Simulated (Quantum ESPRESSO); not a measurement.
# The valence band of TiS2 as photoemission sees it, part 5 of 11

Aim: the valence spectrum of TiS2 from He I to hard X-rays, and which orbitals make each feature.

Quantum ESPRESSO 7.5; DFT, PBE, plane waves, ultrasoft GBRV pseudopotentials, scalar-relativistic (the session's first sound run).

So far. Step 4 (Projected DOS and spectra): The DOS is smeared over a finite mesh, so a small value at the Fermi level depends on both. At the Fermi level the DOS is 0.49 states/eV a cell, a small value. Step 5 (The base run: bands): On this path the gap is indirect, 0.01 eV, with the valence top at Γ and the conduction bottom at L. The least direct gap is 0.43 eV.

## 6. With a Hubbard U: self-consistent run

This step: DFT, PBE+U, plane waves, ultrasoft GBRV pseudopotentials, scalar-relativistic (Quantum ESPRESSO 7.5).

Semilocal functionals spread d and f electrons too much; a Hubbard U localises them.

Input file scf.in:

```
&control
  calculation = 'scf'
  prefix = 'pes'
  outdir = './tmp'
  pseudo_dir = './pp'
  tprnfor = .true.
  tstress = .true.
/
&system
  ibrav = 0
  nat = 9
  ntyp = 2
  ecutwfc = 40.0
  ecutrho = 200.0
  occupations = 'smearing'
  nbnd = 58
  smearing = 'fd'
  degauss = 0.00367
/
&electrons
  conv_thr = 5.4e-08
  mixing_beta = 0.5
  electron_maxstep = 120
/
ATOMIC_SPECIES
Ti 47.8670 ti_pbe_v1.4.uspp.F.UPF
S 32.0600 s_pbe_v1.4.uspp.F.UPF
CELL_PARAMETERS angstrom
 3.425741693 0.000000000 0.000000000
 -1.712870846 2.966779333 0.000000000
 0.000000000 0.000000000 18.051764491
ATOMIC_POSITIONS crystal
Ti 0.333333333 0.666666667 0.163140890
Ti 0.333333333 0.666666667 0.837081630
Ti 0.333333333 0.666666667 0.499787610
S 0.000000000 0.000000000 0.422094390
S 0.000000000 0.000000000 0.085594680
S 0.000000000 0.000000000 0.759283810
S 0.666666667 0.333333333 0.240879460
S 0.666666667 0.333333333 0.914682480
S 0.666666667 0.333333333 0.577455040
K_POINTS automatic
12 12 2 0 0 0
HUBBARD (ortho-atomic)
U Ti-3d 4
```

Started as:

```bash
$ OMP_NUM_THREADS=1 mpirun -n 4 pw.x -nk 4 -in scf.in > scf.out
```

The log of the run:

```text
[banner, memory and clock lines left out]
Program PWSCF v.7.5 starts

          URL

     Message from routine setup:
     using ibrav=0 with symmetry is DISCOURAGED, use correct ibrav instead

     G-vector sticks info

     bravais-lattice index     =            0
     lattice parameter (alat)  =       6.4737  a.u.
     unit-cell volume          =    1238.1011 (a.u.)^3
     number of atoms/cell      =            9
     number of atomic types    =            2
     number of electrons       =        72.00
     number of Kohn-Sham states=           58
     kinetic-energy cutoff     =      40.0000  Ry
     charge density cutoff     =     200.0000  Ry
     scf convergence threshold =      5.4E-08
     mixing beta               =       0.5000
     number of iterations used =            8  plain     mixing
     Exchange-correlation=  SLA  PW   PBX  PBC
                           (   1   4   3   4   0   0   0)
     Hubbard projectors: ortho-atomic
     Hubbard parameters of DFT+U (Dudarev formulation) in eV:
     U(Ti-3d) =  4.0000

     Internal variables: lda_plus_u =T, lda_plus_u_kind = 0

     Internal variables: orbital_resolved =F, hub_pot_fix =F, apply_U = F

     celldm(1)=   6.473714  celldm(2)=   0.000000  celldm(3)=   0.000000
     celldm(4)=   0.000000  celldm(5)=   0.000000  celldm(6)=   0.000000

     crystal axes: (cart. coord. in units of alat)
               a(1) = (   1.000000   0.000000   0.000000 )
               a(2) = (  -0.500000   0.866025   0.000000 )
               a(3) = (   0.000000   0.000000   5.269447 )

     reciprocal axes: (cart. coord. in units 2 pi/alat)
               b(1) = (  1.000000  0.577350 -0.000000 )
               b(2) = (  0.000000  1.154701  0.000000 )
               b(3) = (  0.000000 -0.000000  0.189773 )

     PseudoPot. # 1 for Ti read from file:
     ./pp/ti_pbe_v1.4.uspp.F.UPF
     Pseudo is Ultrasoft + core correction, Zval = 12.0
     Generated by new atomic code, or converted to UPF format
     Using radial grid of  851 points,  6 beta functions with:
                l(1) =   0
                l(2) =   0
                l(3) =   1
                l(4) =   1
                l(5) =   2
                l(6) =   2
     Q(r) pseudized with  6 coefficients,  rinner =    1.000   1.000   1.000
                                                       1.000   1.000

     PseudoPot. # 2 for S  read from file:
     ./pp/s_pbe_v1.4.uspp.F.UPF
     Pseudo is Ultrasoft + core correction, Zval =  6.0
     Generated by new atomic code, or converted to UPF format
     Using radial grid of  907 points,  6 beta functions with:
                l(1) =   0
                l(2) =   0
                l(3) =   1
                l(4) =   1
                l(5) =   2
                l(6) =   2
     Q(r) pseudized with  8 coefficients,  rinner =    1.300   1.300   1.300
                                                       1.300   1.300

     atomic species   valence    mass     pseudopotential
     Ti               12.00    47.86700     Ti( 1.00)
     S                 6.00    32.06000     S ( 1.00)

      6 Sym. Ops. (no inversion) found

   Cartesian axes

     site n.     atom                  positions (alat units)
         1        Ti     tau(   1) = (  -0.0000000   0.5773503   0.8596623  )
         2        Ti     tau(   2) = (  -0.0000000   0.5773503   4.4109573  )
         3        Ti     tau(   3) = (  -0.0000000   0.5773503   2.6336044  )
         4        S      tau(   4) = (   0.0000000   0.0000000   2.2242040  )
         5        S      tau(   5) = (   0.0000000   0.0000000   0.4510366  )
         6        S      tau(   6) = (   0.0000000   0.0000000   4.0010058  )
         7        S      tau(   7) = (   0.5000000   0.2886751   1.2693016  )
         8        S      tau(   8) = (   0.5000000   0.2886751   4.8198709  )
         9        S      tau(   9) = (   0.5000000   0.2886751   3.0428688  )

     number of k points=    38  Fermi-Dirac smearing, width (Ry)=  0.0037
                       cart. coord. in units 2pi/alat
        k(    1) = (   0.0000000   0.0000000   0.0000000), wk =   0.0069444
        k(    2) = (   0.0000000   0.0000000  -0.0948866), wk =   0.0069444
        k(    3) = (   0.0000000   0.0962250   0.0000000), wk =   0.0416667
        k(    4) = (   0.0000000   0.0962250  -0.0948866), wk =   0.0416667
        k(    5) = (   0.0000000   0.1924501   0.0000000), wk =   0.0416667
        k(    6) = (   0.0000000   0.1924501  -0.0948866), wk =   0.0416667
        k(    7) = (   0.0000000   0.2886751   0.0000000), wk =   0.0416667
        k(    8) = (   0.0000000   0.2886751  -0.0948866), wk =   0.0416667
        k(    9) = (   0.0000000   0.3849002   0.0000000), wk =   0.0416667
        k(   10) = (   0.0000000   0.3849002  -0.0948866), wk =   0.0416667
        k(   11) = (   0.0000000   0.4811252   0.0000000), wk =   0.0416667
        k(   12) = (   0.0000000   0.4811252  -0.0948866), wk =   0.0416667
        k(   13) = (   0.0000000  -0.5773503   0.0000000), wk =   0.0208333
        k(   14) = (   0.0000000  -0.5773503  -0.0948866), wk =   0.0208333
        k(   15) = (   0.0833333   0.1443376   0.0000000), wk =   0.0416667
        k(   16) = (   0.0833333   0.1443376  -0.0948866), wk =   0.0416667
[...]
k(   31) = (   0.1666667   0.5773503   0.0000000), wk =   0.0416667
        k(   32) = (   0.1666667   0.5773503  -0.0948866), wk =   0.0416667
        k(   33) = (   0.2500000   0.4330127   0.0000000), wk =   0.0416667
        k(   34) = (   0.2500000   0.4330127  -0.0948866), wk =   0.0416667
        k(   35) = (   0.2500000   0.5292377   0.0000000), wk =   0.0833333
        k(   36) = (   0.2500000   0.5292377  -0.0948866), wk =   0.0833333
        k(   37) = (   0.3333333   0.5773503   0.0000000), wk =   0.0138889
        k(   38) = (   0.3333333   0.5773503  -0.0948866), wk =   0.0138889

     Dense  grid:    59319 G-vectors     FFT dimensions: (  30,  30, 160)

     Smooth grid:    42191 G-vectors     FFT dimensions: (  27,  27, 144)

     Check: negative core charge=   -0.000003

     Initial potential from superposition of free atoms

     starting charge      68.9996, renormalised to      72.0000

     negative rho (up, down):  5.786E-03 0.000E+00

     STARTING HUBBARD OCCUPATIONS:

     =================== HUBBARD OCCUPATIONS ===================
     ------------------------ ATOM    1 ------------------------
     Tr[ns(  1)] =   1.00000
     eigenvalues:
       0.100  0.100  0.100  0.100  0.100
     eigenvectors (columns):
       1.000  0.000  0.000  0.000  0.000
       0.000  1.000  0.000  0.000  0.000
[...]
-0.000 -0.096  0.818 -0.550 -0.140
     occupation matrix ns (before diag.):
       0.099  0.000 -0.000  0.000  0.000
       0.000  0.285  0.000 -0.000  0.117
      -0.000  0.000  0.285  0.117  0.000
       0.000 -0.000  0.117  0.196 -0.000
       0.000  0.117  0.000 -0.000  0.196

     Number of occupied Hubbard levels =    6.3765

          k = 0.0000 0.0000 0.0000 (  5361 PWs)   bands (ev):

   -51.6333 -51.6317 -51.6291 -27.8147 -27.8135 -27.8103 -27.7743 -27.7743
   -27.7729 -27.7729 -27.7700 -27.7700  -6.6058  -6.4859  -6.4702  -5.2850
    -5.2420  -5.0476   2.1222   2.7773   2.8579   4.1948   4.1948   4.2087
     4.2087   4.2127   4.2127   5.4236   5.5146   6.7067   7.0170   7.0170
     7.0362   7.0362   7.0855   7.0855   8.1147   8.1147   8.1166   8.1166
     8.1211   8.1211   8.7310   9.0652   9.0826  10.5583  10.5583  10.6557
    10.6557  10.6677  10.6677  13.1112  13.2294  13.2584  13.5711  14.6450
    14.6816  16.4782

          k = 0.0000 0.0000-0.0949 (  5348 PWs)   bands (ev):

   -51.6333 -51.6317 -51.6291 -27.8147 -27.8135 -27.8103 -27.7743 -27.7743
   -27.7729 -27.7729 -27.7700 -27.7700  -6.5827  -6.5488  -6.4283  -5.3446
    -5.1291  -5.1031   2.2753   2.3682   3.1766   4.1963   4.1963   4.2049
     4.2049   4.2151   4.2151   4.9815   6.2338   6.3403   7.0059   7.0059
     7.0652   7.0652   7.0676   7.0676   8.1145   8.1145   8.1169   8.1169
     8.1211   8.1211   8.8730   8.8927   9.1396  10.5810  10.5810  10.6052
    10.6052  10.6954  10.6954  13.1080  13.1596  13.3149  13.8820  13.9609
    15.1326  16.4222

          k = 0.0000 0.0962 0.0000 (  5337 PWs)   bands (ev):

   -51.6326 -51.6310 -51.6284 -27.8132 -27.8120 -27.8089 -27.7821 -27.7806
   -27.7778 -27.7761 -27.7746 -27.7718  -6.5244  -6.4055  -6.3899  -5.2561
[...]
15.0071  16.1449

          k = 0.0000 0.0962-0.0949 (  5330 PWs)   bands (ev):

[...]
15.4275  16.1484

          k = 0.0000 0.1925 0.0000 (  5301 PWs)   bands (ev):

[...]
15.4157  15.9076

          k = 0.0000 0.1925-0.0949 (  5328 PWs)   bands (ev):

[...]
15.3615  16.0079

          k = 0.0000 0.2887 0.0000 (  5319 PWs)   bands (ev):

[...]
15.1585  15.5956

          k = 0.0000 0.2887-0.0949 (  5312 PWs)   bands (ev):

[...]
15.1399  15.5453

          k = 0.0000 0.3849 0.0000 (  5287 PWs)   bands (ev):

[...]
14.8996  15.2968

          k = 0.0000 0.3849-0.0949 (  5294 PWs)   bands (ev):

[...]
15.0073  15.3174

          k = 0.0000 0.4811 0.0000 (  5284 PWs)   bands (ev):

[...]
14.2611  14.9855

          k = 0.0000 0.4811-0.0949 (  5268 PWs)   bands (ev):

[...]
14.4111  14.8839

          k = 0.0000-0.5774 0.0000 (  5238 PWs)   bands (ev):

[...]
14.0127  14.9630

          k = 0.0000-0.5774-0.0949 (  5256 PWs)   bands (ev):

[...]
14.0633  14.6243

          k = 0.0833 0.1443 0.0000 (  5331 PWs)   bands (ev):

[...]
k = 0.0833 0.1443-0.0949 (  5322 PWs)   bands (ev):

[...]
k = 0.0833 0.2406 0.0000 (  5316 PWs)   bands (ev):

[...]
k = 0.0833 0.2406-0.0949 (  5312 PWs)   bands (ev):

[...]
k = 0.0833 0.3368 0.0000 (  5306 PWs)   bands (ev):

[...]
k = 0.0833 0.3368-0.0949 (  5302 PWs)   bands (ev):

[...]
k = 0.0833 0.4330 0.0000 (  5281 PWs)   bands (ev):

[...]
k = 0.0833 0.4330-0.0949 (  5264 PWs)   bands (ev):

[...]
k = 0.0833 0.5292 0.0000 (  5254 PWs)   bands (ev):

[...]
k = 0.0833 0.5292-0.0949 (  5266 PWs)   bands (ev):

[...]
k = 0.1667 0.2887 0.0000 (  5309 PWs)   bands (ev):

[...]
k = 0.1667 0.2887-0.0949 (  5308 PWs)   bands (ev):

[...]
k = 0.1667 0.3849 0.0000 (  5279 PWs)   bands (ev):

[...]
k = 0.1667 0.3849-0.0949 (  5282 PWs)   bands (ev):

[...]
k = 0.1667 0.4811 0.0000 (  5266 PWs)   bands (ev):

[...]
k = 0.1667 0.4811-0.0949 (  5262 PWs)   bands (ev):

[...]
k = 0.1667 0.5774 0.0000 (  5280 PWs)   bands (ev):

[...]
14.9936  15.6098

          k = 0.1667 0.5774-0.0949 (  5278 PWs)   bands (ev):

[...]
15.1432  15.5734

          k = 0.2500 0.4330 0.0000 (  5251 PWs)   bands (ev):

[...]
15.8786  15.9177

          k = 0.2500 0.4330-0.0949 (  5262 PWs)   bands (ev):

[...]
15.3301  15.9842

          k = 0.2500 0.5292 0.0000 (  5280 PWs)   bands (ev):

[...]
15.4925  15.5479

          k = 0.2500 0.5292-0.0949 (  5278 PWs)   bands (ev):

[...]
15.4643  15.9221

          k = 0.3333 0.5774 0.0000 (  5256 PWs)   bands (ev):

[...]
10.1804  10.2150  10.2159  13.8031  14.7419  14.7992  15.0248  15.0262
    15.0408  15.0430

          k = 0.3333 0.5774-0.0949 (  5274 PWs)   bands (ev):

   -51.6213 -51.6197 -51.6171 -27.8541 -27.8540 -27.8527 -27.8526 -27.8497
   -27.8497 -27.7898 -27.7886 -27.7855  -4.7809  -4.7796  -4.7573  -4.7562
    -4.7560  -4.7542   2.8433   2.8434   2.9013   2.9400   2.9628   2.9632
     2.9824   2.9839   3.0996   4.2347   4.5025   4.5337   4.6161   4.6164
     4.6453   4.6454   4.8018   4.8018   8.8691   8.8764   8.8896   9.1813
     9.1813   9.2703   9.2708   9.2754   9.2764   9.9757   9.9767  10.0055
    10.0059  10.3044  10.3045  14.0272  14.0956  14.7137  14.7141  15.5901
    15.7732  15.7738

     the Fermi energy is     7.3945 ev

!    total energy              =    -502.49162905 Ry
     estimated scf accuracy    <       0.00000001 Ry
     smearing contrib. (-TS)   =      -0.00000575 Ry
     internal energy E=F+TS    =    -502.49162330 Ry

     The total energy is F=E-TS. E is the sum of the following terms:
     one-electron contribution =    -273.31670412 Ry
     hartree contribution      =     157.72698593 Ry
     xc contribution           =    -104.64868295 Ry
     ewald contribution        =    -282.92236656 Ry
     Hubbard energy            =       0.66914439 Ry

     convergence has been achieved in  14 iterations

     negative rho (up, down):  5.121E-03 0.000E+00

     Forces acting on atoms (cartesian axes, Ry/au):

     atom    1 type  1   force =     0.00000000    0.00000000    0.00135068
     atom    2 type  1   force =     0.00000000    0.00000000   -0.00140446
     atom    3 type  1   force =     0.00000000    0.00000000   -0.00015198
     atom    4 type  2   force =     0.00000000    0.00000000   -0.01223066
     atom    5 type  2   force =     0.00000000   -0.00000000   -0.01179747
     atom    6 type  2   force =     0.00000000    0.00000000   -0.01166169
     atom    7 type  2   force =     0.00000000    0.00000000    0.01211900
     atom    8 type  2   force =     0.00000000   -0.00000000    0.01129988
     atom    9 type  2   force =     0.00000000   -0.00000000    0.01247671

     Total force =     0.029305     Total SCF correction =     0.000197

     Computing stress (Cartesian axis) and pressure

     negative rho (up, down):  5.121E-03 0.000E+00
          total   stress  (Ry/bohr**3)                   (kbar)     P=       40.82
   0.00030193  -0.00000000  -0.00000000           44.42       -0.00       -0.00
  -0.00000000   0.00030193  -0.00000000           -0.00       44.42       -0.00
   0.00000000   0.00000000   0.00022854            0.00        0.00       33.62

     XML data file, charge density, pseudopotentials, collected wavefunctions

                                        0.00s GPU  (     735 calls)

     Hubbard U routines
```

It took 2.6 min on 4 MPI ranks of Arm Neoverse V1, shared host; 10 min of CPU time.

This step gave:

```
free energy       : -6836.7469 eV
Fermi energy      : 7.395 eV
pressure          : 4.082 GPa
gap on the k-mesh : 0.6485 eV
```

At this level the gap is 0.65 eV on the k-mesh of the self-consistent run, which can miss the band edges.

(Continued in part 6 of 11.)

[Logs are printed without paths, hosts, clocks, repeated set-up lines and the standing remarks that a program may print on its own settings, such as how far it seeks lower states.]

[Hosts, paths, dates, database ids (printed as entryN), source tags and the programs' standing remarks are cut or masked in the printed files.]

[Maps of the electrostatic potential energy from the unnamed code leave out the sawtooth potential of an applied field or a dipole correction, so their vacuum need not be flat; work functions include it.]

[Peak lists hold at most the 14 tallest peaks of each spectrum; further lines can be left out.]
